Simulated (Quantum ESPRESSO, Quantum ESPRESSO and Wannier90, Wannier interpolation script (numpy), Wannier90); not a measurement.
## MnSe: cost and accuracy of the Hall conductivities

Aim: repeat the whole chain for MnSe with tighter settings, and see what each step buys.

Program: Quantum ESPRESSO and Wannier90. Level of theory: PBE, plane waves, spinors with spin–orbit coupling; Wannier interpolation. Results are calculated unless marked as measured.

This is a report of a sequence of runs, with most program output left out.

The database entry behind the starting cell is an old determination (1938), so it need not match the best structure at ambient conditions.

## (1) The structure

It takes space group F-43m (No. 216, cubic). Conventional cell: a = 5.820 Å, b = 5.820 Å, c = 5.820 Å, α = 90.00°, β = 90.00°, γ = 90.00°. Nearest to Mn lie 4 Se at 2.52 Å. Nearest to Se lie 4 Mn at 2.52 Å. Farther neighbours and most contacts between anions are not listed.

The cell is taken from the Crystallography Open Database. 

## (2) The state with spin–orbit coupling, Quantum ESPRESSO

Anomalous and spin Hall currents need spin–orbit coupling here, so the states are spinors from the start. The run fixes the density and the energy scale for the windows of the Wannier step. With the coupling on, the direction of the moments lowers the symmetry and decides which components may be finite.

Starting order: parallel moments, majority spin along (0.00, 1.00, 0.00).

The input, scf.in:

```
&control
  calculation = 'scf', prefix = 'w', outdir = './tmp', pseudo_dir = './pseudo'
/
&system
  ibrav = 0, nat = 2, ntyp = 2
  ecutwfc = 72
  occupations = 'smearing', smearing = 'fd', degauss = 0.003675
  nbnd = 41
  noncolin = .true., lspinorb = .true.
  starting_magnetization(1) = 0.450, angle1(1) = 90.0000, angle2(1) = 90.0000
/
&electrons
  conv_thr = 1e-09, mixing_beta = 0.4, mixing_mode = 'plain', electron_maxstep = 100
/
CELL_PARAMETERS angstrom
 0.00000000 2.91000000 2.91000000
 2.91000000 0.00000000 2.91000000
 2.91000000 2.91000000 0.00000000
ATOMIC_SPECIES
 Mn 1.0 Mn.upf
 Se 1.0 Se.upf
ATOMIC_POSITIONS crystal
 Mn 0.00000000 0.00000000 0.00000000
 Se 0.25000000 0.25000000 0.25000000
K_POINTS automatic
 5 5 5 0 0 0
```

On the command line:

```console
> OMP_NUM_THREADS=1 mpirun -n 4 pw.x -nk 4 -in scf.in > scf.out
```

Wall time 44 s (4 MPI ranks of Intel Xeon at 2.70GHz, shared host); 2.9 min of CPU time.

Numbers from this step:

```yaml
fermi_energy: 8.631 eV
magnetization: 0, 4.93, 0 μB
absolute_magnetization: 4.93 μB
```

The run ends ferromagnetic, in the typed pattern.

## (3) States on the Wannier mesh

This interface needs every point of a uniform mesh, without symmetry, and many empty states for the outer window.

The input, nscf.in:

```
&control
  calculation = 'nscf', prefix = 'w', outdir = './tmp', pseudo_dir = './pseudo', verbosity = 'low'
/
&system
  ibrav = 0, nat = 2, ntyp = 2
  ecutwfc = 72
  occupations = 'smearing', smearing = 'fd', degauss = 0.003675
  nbnd = 50
  noncolin = .true., lspinorb = .true.
  starting_magnetization(1) = 0.450, angle1(1) = 90.0000, angle2(1) = 90.0000
  nosym = .true., noinv = .true.
/
&electrons
  conv_thr = 1e-09, mixing_beta = 0.4, mixing_mode = 'plain', electron_maxstep = 100, diago_full_acc = .true.
/
CELL_PARAMETERS angstrom
 0.00000000 2.91000000 2.91000000
 2.91000000 0.00000000 2.91000000
 2.91000000 2.91000000 0.00000000
ATOMIC_SPECIES
 Mn 1.0 Mn.upf
 Se 1.0 Se.upf
ATOMIC_POSITIONS crystal
 Mn 0.00000000 0.00000000 0.00000000
 Se 0.25000000 0.25000000 0.25000000
K_POINTS crystal
64
 0.0000000000 0.0000000000 0.0000000000 0.01562500
 0.0000000000 0.0000000000 0.2500000000 0.01562500
 0.0000000000 0.0000000000 0.5000000000 0.01562500
 ... (the rest of the uniform mesh)
```

On the command line:

```console
> OMP_NUM_THREADS=1 mpirun -n 4 pw.x -nk 4 -in nscf.in > nscf.out
```

Elapsed: 92 s, on 4 MPI ranks.

## (4) Overlaps, projections and spin matrices

Overlaps between neighbouring points give spreads and the position operator; the spin matrices serve the spin current.

The input, pw2wan.in:

```
&inputpp
  outdir = './tmp', prefix = 'w', seedname = 'w'
  write_mmn = .true., write_amn = .true., write_spn = .true., spn_formatted = .true.
/
```

On the command line:

```console
> OMP_NUM_THREADS=1 mpirun -n 4 pw2wannier90.x -in pw2wan.in > pw2wannier90.out
```

Elapsed: 18 s, on 4 MPI ranks; 70 s of CPU time.

## (5) Wannier90

Wannier90 first disentangles the subspace, then fixes the gauge.

The input, w.win:

```
num_wann = 20
num_bands = 32
exclude_bands = 1-18
dis_win_max = 19.24
dis_froz_max = 10.63
dis_num_iter = 200
dis_conv_tol = 1e-7
dis_mix_ratio = 0.8
num_iter = 200
conv_tol = 1e-6
conv_window = 4
num_print_cycles = 50
guiding_centres = true
spinors = true
spn_formatted = true
write_u_matrices = true
begin projections
f=0.000000,0.000000,0.000000:s;d
f=0.250000,0.250000,0.250000:s;p
end projections
begin unit_cell_cart
ang
 0.00000000 2.91000000 2.91000000
 2.91000000 0.00000000 2.91000000
 2.91000000 2.91000000 0.00000000
end unit_cell_cart
begin atoms_frac
Mn 0.00000000 0.00000000 0.00000000
Se 0.25000000 0.25000000 0.25000000
end atoms_frac
mp_grid = 4 4 4
begin kpoints
 0.0000000000 0.0000000000 0.0000000000
 0.0000000000 0.0000000000 0.2500000000
 0.0000000000 0.0000000000 0.5000000000
 ... (the rest of the uniform mesh)
end kpoints
```

On the command line:

```console
> OMP_NUM_THREADS=1 mpirun -n 4 wannier90.x w > wannier90.out
```

Read from the output:

```
gauge-invariant spread : 22.01 Å²
diagonal spread        : 0.1164 Å²
off-diagonal spread    : 6.229 Å²
total spread           : 28.36 Å²
```

Interpolated by postw90 (geninterp) along a path through the zone, the model misses the run's bands near the Fermi energy by 19 meV r.m.s. (138 meV at most).

## (6) Interpolation on dense meshes

The Berry curvature peaks sharply where spin–orbit coupling splits states near the Fermi energy, so the sum is repeated on finer meshes, and a temperature smooths the occupation step.

A script takes Wannier90's subspace and gauge as they are, with no iterations of its own, and reads the exact spin matrices. Pairs of states closer than 0.02 eV are damped in the spin and orbital sums (the key broadening serves the optics alone). Meshes are rounded to multiples of the Wannier mesh, and the results are averaged over the point group, which imposes its zeros and equalities. Vectors are given as (σ_yz, σ_zx, σ_xy). The axis is that of the majority spin, which the programs print as a positive magnetization (up less down electrons); the magnetic moment of electrons points against their spin, so papers that count along it give the other sign.

The input, berry.in:

```
seed = w
model = wannier90
reduce_mesh = true
fermi_energy = 8.63079
temperature = 300
threads = 4
electrons = 13
moments = 0.000 4.239 0.000  0.000 0.094 -0.000
meshes = 28 28 28  64 64 64  92 92 92
outer_window = -5.56 19.24
frozen_window = -5.56 10.63
broadening = 0.05
plane = -0.0 -0.5 -0.5  0 1 0  0 0 1
plane_points = 61
node_window = 0.2
node_mesh = 14
```

On the command line:

```console
> python berry.py berry.in
```

The job ended after 75 s (4 threads; peak memory 0.15 GiB).

Counting electrons on the dense mesh moves the Fermi energy by +24 meV from the typed one; the mesh and smearing of the self-consistent run and the miss of the model all enter. All sums of the script use the moved value.

The model follows the run's bands within 1.5 eV of the Fermi energy to 19 meV r.m.s. and 138 meV at worst, inside the 50 and 400 meV that were set as limits.

On the meshes from coarse to fine the Hall conductivity along the spin axis at 300 K reads -25, -23 and -23 S/cm. The value is small.

On the meshes from coarse to fine the spin Hall component y:zx at 300 K reads 7, 6 and 6 (hbar/e) S/cm. The value is small.

T = 300 K, mesh [92, 92, 92]. The anomalous Hall conductivity, zx by shift of the Fermi energy, zero at the neutral filling:

```tsv
shift of the Fermi energy (eV)	anomalous Hall conductivity, zx (S/cm)
-1.50	-163
-1.35	-222
-1.20	-285
-1.05	-350
-0.95	-360
-0.80	-105
-0.65	1.4
-0.50	15.9
-0.35	16.6
-0.20	11.2
-0.05	-6.2
0.00	-22.9
0.05	-50.9
0.20	-97.4
0.35	-92.3
0.50	-199
0.65	-510
0.80	-567
0.95	370
1.05	440
1.20	77.7
1.35	82.7
1.50	195
```

T = 300 K, mesh [92, 92, 92]. The spin Hall conductivity, y:zx by shift of the Fermi energy, zero at the neutral filling:

```tsv
shift of the Fermi energy (eV)	spin Hall conductivity, y:zx ((hbar/e) S/cm)
-1.50	78.7
-1.40	97
-1.30	119
-1.20	141
-1.10	164
-1.00	182
-0.90	155
-0.80	54.9
-0.65	2.1
-0.55	-4.3
-0.45	-6.2
-0.35	-6.3
-0.25	-5.1
-0.15	-2.3
-0.05	3
0.00	5.7
0.05	8.8
0.15	12.6
0.25	-18.4
0.35	-45.5
0.45	-73.5
0.55	-141
0.65	-239
0.80	-210
0.90	-11.5
1.00	212
1.10	114
1.20	38.2
1.30	31.4
1.40	50.8
1.50	91.9
```

## (7) Self-consistent run, Quantum ESPRESSO

The chain is run anew with the cutoff, the self-consistent mesh and the top of the frozen window raised together, so their effects aren't told apart.

Starting order: parallel moments, majority spin along (0.00, 1.00, 0.00).

Changes to scf.in since step 2:

```diff
@@ -5,3 +5,3 @@
   ibrav = 0, nat = 2, ntyp = 2
-  ecutwfc = 72
+  ecutwfc = 82
   occupations = 'smearing', smearing = 'fd', degauss = 0.003675
@@ -25,2 +25,2 @@
 K_POINTS automatic
- 5 5 5 0 0 0
+ 6 6 6 0 0 0
```

On the command line:

```console
> OMP_NUM_THREADS=1 mpirun -n 4 pw.x -nk 4 -in scf.in > scf.out
```

Wall time 73 s (4 MPI ranks); 4.8 min of CPU time.

This step gave:

| Item | Value |
| --- | --- |
| Fermi energy | 8.634 eV |
| magnetization | 0, 4.93, 0 μB |
| absolute magnetization | 4.93 μB |

The run ends ferromagnetic, in the typed pattern.

Against the run before, the free energy moves by -132 meV an atom.

## (8) Wannier90

Wannier90 is run for this member, with up to 200 localisation steps.

Changes to w.win since step 5:

```diff
@@ -3,4 +3,4 @@
 exclude_bands = 1-18
-dis_win_max = 19.24
-dis_froz_max = 10.63
+dis_win_max = 19.23
+dis_froz_max = 11.56
 dis_num_iter = 200
```

On the command line:

```console
> OMP_NUM_THREADS=1 mpirun -n 4 wannier90.x w > wannier90.out
```

Wannier90's subspace iteration was stopped at its cap, which is common practice; the check of the interpolation is the first test of the model.

This step gave:

```yaml
gauge_invariant_spread: 22.04 Å²
diagonal_spread: 0.1650 Å²
off_diagonal_spread: 4.887 Å²
total_spread: 27.09 Å²
```

Interpolated by postw90 (geninterp) along a path through the zone, the model misses the run's bands near the Fermi energy by 24 meV r.m.s. (171 meV at most).

## (9) Berry-phase sums

The same sums are made on Wannier90's model.

The input, berry.in:

```
seed = w
model = wannier90
reduce_mesh = true
fermi_energy = 8.63446
temperature = 300
threads = 4
electrons = 13
moments = 0.000 4.238 -0.000  0.000 0.092 -0.000
meshes = 28 28 28  64 64 64  92 92 92
outer_window = -5.56 19.23
frozen_window = -5.56 11.56
broadening = 0.05
plane = -0.0 -0.5 -0.5  0 1 0  0 0 1
plane_points = 61
node_window = 0.2
node_mesh = 14
```

On the command line:

```console
> python berry.py berry.in
```

Run time: 68 s. Hardware: 4 threads; peak memory 0.15 GiB.

The model follows the run's bands within 1.5 eV of the Fermi energy to 24 meV r.m.s. and 171 meV at worst, inside the 50 and 400 meV that were set as limits.

On the meshes from coarse to fine the Hall conductivity along the spin axis at 300 K reads -39, -35 and -36 S/cm. The last step changes it by about 4 %.

On the meshes from coarse to fine the spin Hall component y:zx at 300 K reads 10, 6 and 6 (hbar/e) S/cm. The value is small, and the last step changes it by about 0.5.

## (10) SCF on spinors, Quantum ESPRESSO

The chain is run anew with the cutoff, the self-consistent mesh and the Wannier mesh raised together, so their effects aren't told apart.

Starting order: parallel moments, majority spin along (0.00, 1.00, 0.00).

Changes to scf.in since step 7:

```diff
@@ -5,3 +5,3 @@
   ibrav = 0, nat = 2, ntyp = 2
-  ecutwfc = 82
+  ecutwfc = 96
   occupations = 'smearing', smearing = 'fd', degauss = 0.003675
@@ -25,2 +25,2 @@
 K_POINTS automatic
- 6 6 6 0 0 0
+ 8 8 8 0 0 0
```

On the command line:

```console
> OMP_NUM_THREADS=1 mpirun -n 4 pw.x -nk 4 -in scf.in > scf.out
```

It took 3.7 min on 4 MPI ranks.

This step gave:

```yaml
fermi_energy: 8.636 eV
magnetization: 0, 4.92, 0 μB
absolute_magnetization: 4.92 μB
```

The run ends ferromagnetic, in the typed pattern.

Against the run before, the free energy moves by -13 meV an atom.

## (11) Wannier90

Changes to w.win since step 8:

```diff
@@ -3,4 +3,4 @@
 exclude_bands = 1-18
-dis_win_max = 19.23
-dis_froz_max = 11.56
+dis_win_max = 19.44
+dis_froz_max = 11.52
 dis_num_iter = 200
@@ -30,7 +30,7 @@
 end atoms_frac
-mp_grid = 4 4 4
+mp_grid = 5 5 5
 begin kpoints
  0.0000000000 0.0000000000 0.0000000000
- 0.0000000000 0.0000000000 0.2500000000
- 0.0000000000 0.0000000000 0.5000000000
+ 0.0000000000 0.0000000000 0.2000000000
+ 0.0000000000 0.0000000000 0.4000000000
  ... (the rest of the uniform mesh)
```

On the command line:

```console
> OMP_NUM_THREADS=1 mpirun -n 4 wannier90.x w > wannier90.out
```

Numbers from this step:

```yaml
gauge_invariant_spread: 24.93 Å²
diagonal_spread: 0.1907 Å²
off_diagonal_spread: 7.657 Å²
total_spread: 32.77 Å²
```

Interpolated by postw90 (geninterp) along a path through the zone, the model misses the run's bands near the Fermi energy by 16 meV r.m.s. (177 meV at most).

## (12) Interpolation on dense meshes

The input, berry.in:

```
seed = w
model = wannier90
reduce_mesh = true
fermi_energy = 8.63581
temperature = 300
threads = 4
electrons = 13
moments = -0.000 4.236 0.000  -0.000 0.090 0.000
meshes = 30 30 30  60 60 60  95 95 95
outer_window = -5.56 19.44
frozen_window = -5.56 11.52
broadening = 0.05
plane = -0.0 -0.5 -0.5  0 1 0  0 0 1
plane_points = 61
node_window = 0.2
node_mesh = 14
```

On the command line:

```console
> python berry.py berry.in
```

Wall time 65 s (4 threads); peak memory 0.21 GiB; 3.8 min of CPU time.

The model follows the run's bands within 1.5 eV of the Fermi energy to 16 meV r.m.s. and 177 meV at worst, inside the 50 and 400 meV that were set as limits.

On the meshes from coarse to fine the Hall conductivity along the spin axis at 300 K reads -34, -33 and -33 S/cm. The last step changes it by under 1 %, so at the Fermi energy the sum has settled for this model.

On the meshes from coarse to fine the spin Hall component y:zx at 300 K reads 12, 11 and 11 (hbar/e) S/cm. The value is small.

## (13) The runs together

```tsv
run	Hall conductivity along the spin axis (S/cm)	spin Hall conductivity ((hbar/e) S/cm)	miss along the path near the Fermi energy, r.m.s. (eV)
979.6 eV, SCF 5×5×5, Wannier 4×4×4	-23	6	0.0189
1115.7 eV, SCF 6×6×6, Wannier 4×4×4	-36	6	0.024
1306.1 eV, SCF 8×8×8, Wannier 5×5×5	-33	11	0.0163
```

The runs together. Table of anomalous Hall conductivity by shift of the Fermi energy, zero at the neutral filling:

```tsv
shift of the Fermi energy (eV)	979.6 eV, SCF 5×5×5, Wannier 4×4×4 (S/cm)	1115.7 eV, SCF 6×6×6, Wannier 4×4×4 (S/cm)	1306.1 eV, SCF 8×8×8, Wannier 5×5×5 (S/cm)
-1.50	-163	-142	-135
-1.40	-201	-160	-164
-1.35	-222	-175	-182
-1.25	-263	-208	-231
-1.20	-285	-225	-261
-1.10	-329	-258	-333
-1.00	-365	-297	-404
-0.95	-360	-317	-410
-0.85	-210	-252	-241
-0.75	-42.6	-72.6	-70.3
-0.70	-13	-32.4	-37.9
-0.60	9.2	2.5	-8.2
-0.55	13.5	11.1	-0.9
-0.45	16.9	21.3	6.8
-0.35	16.6	24.1	8.6
-0.30	15.5	18.8	8
-0.20	11.2	2.7	3.5
-0.10	2.3	-11.6	-6.2
-0.05	-6.2	-20.6	-15.4
0.00	-22.9	-36.1	-32.8
0.05	-50.9	-63	-62
0.10	-82.6	-91.1	-92.5
0.20	-97.4	-85.2	-97.8
0.30	-80.2	-76.6	-84.8
0.35	-92.3	-90.2	-99.5
0.45	-147	-146	-161
0.55	-288	-287	-314
0.60	-421	-417	-434
0.70	-523	-529	-494
0.75	-560	-590	-552
0.85	-467	-523	-511
0.95	370	438	477
1.00	499	540	546
1.10	272	246	245
1.20	77.7	84	62.9
1.25	83.4	91.6	55.3
1.35	82.7	95.6	83.9
1.40	116	131	160
1.50	195	209	247
```

## (14) Summary of results

| Property | Result |
| --- | --- |
| Hall conductivity along the spin axis, 979.6 eV, SCF 5×5×5, Wannier 4×4×4 | -23 S/cm |
| Hall conductivity along the spin axis, 1115.7 eV, SCF 6×6×6, Wannier 4×4×4 | -36 S/cm, in doubt |
| Hall conductivity along the spin axis, 1306.1 eV, SCF 8×8×8, Wannier 5×5×5 | -33 S/cm |

**Reading.** From the first to the last of the runs compared the Hall conductivity along the spin axis goes from -23 to -33 S/cm; the last two runs agree within 10 %. In doubt for 1115.7 eV, SCF 6×6×6, Wannier 4×4×4: the Hall value (on the coarsest mesh the averaging over the point group removed a part that isn't small against it; a trial orbital is missing at some k-point) and the spin Hall value (on the coarsest mesh the averaging over the point group removed a part that isn't small against it; a trial orbital is missing at some k-point). The spin Hall value goes 6 → 6? → 11 (? marks a value in doubt). The net moment goes 4.93 → 4.93 → 4.92 μB, and the miss along the path 19 → 24 → 16 meV. Only the intrinsic part is computed; wherever there are carriers, scattering adds side-jump and skew parts of either sign. The typed magnetic state was kept; it was not shown to be the lowest, and a real sample may order otherwise.

[Logs and program files are shortened in this print: banners, set-up blocks, solver, clock and traceback lines can be left out without a mark of their own.]

[Logs are printed without paths, hosts, clocks, repeated set-up lines and the standing remarks that a program may print on its own settings, such as how far it seeks lower states.]

[Hosts, paths, dates, database ids (printed as entryN), source tags and the programs' standing remarks are cut or masked in the printed files.]

[Where a cell is said to come from a database of computed structures, the database is the Materials Project.]

[Lattice constants of own cells that a recipe calls measured were typed without a cited source.]

[This study's Quantum ESPRESSO runs used version 7.5.]
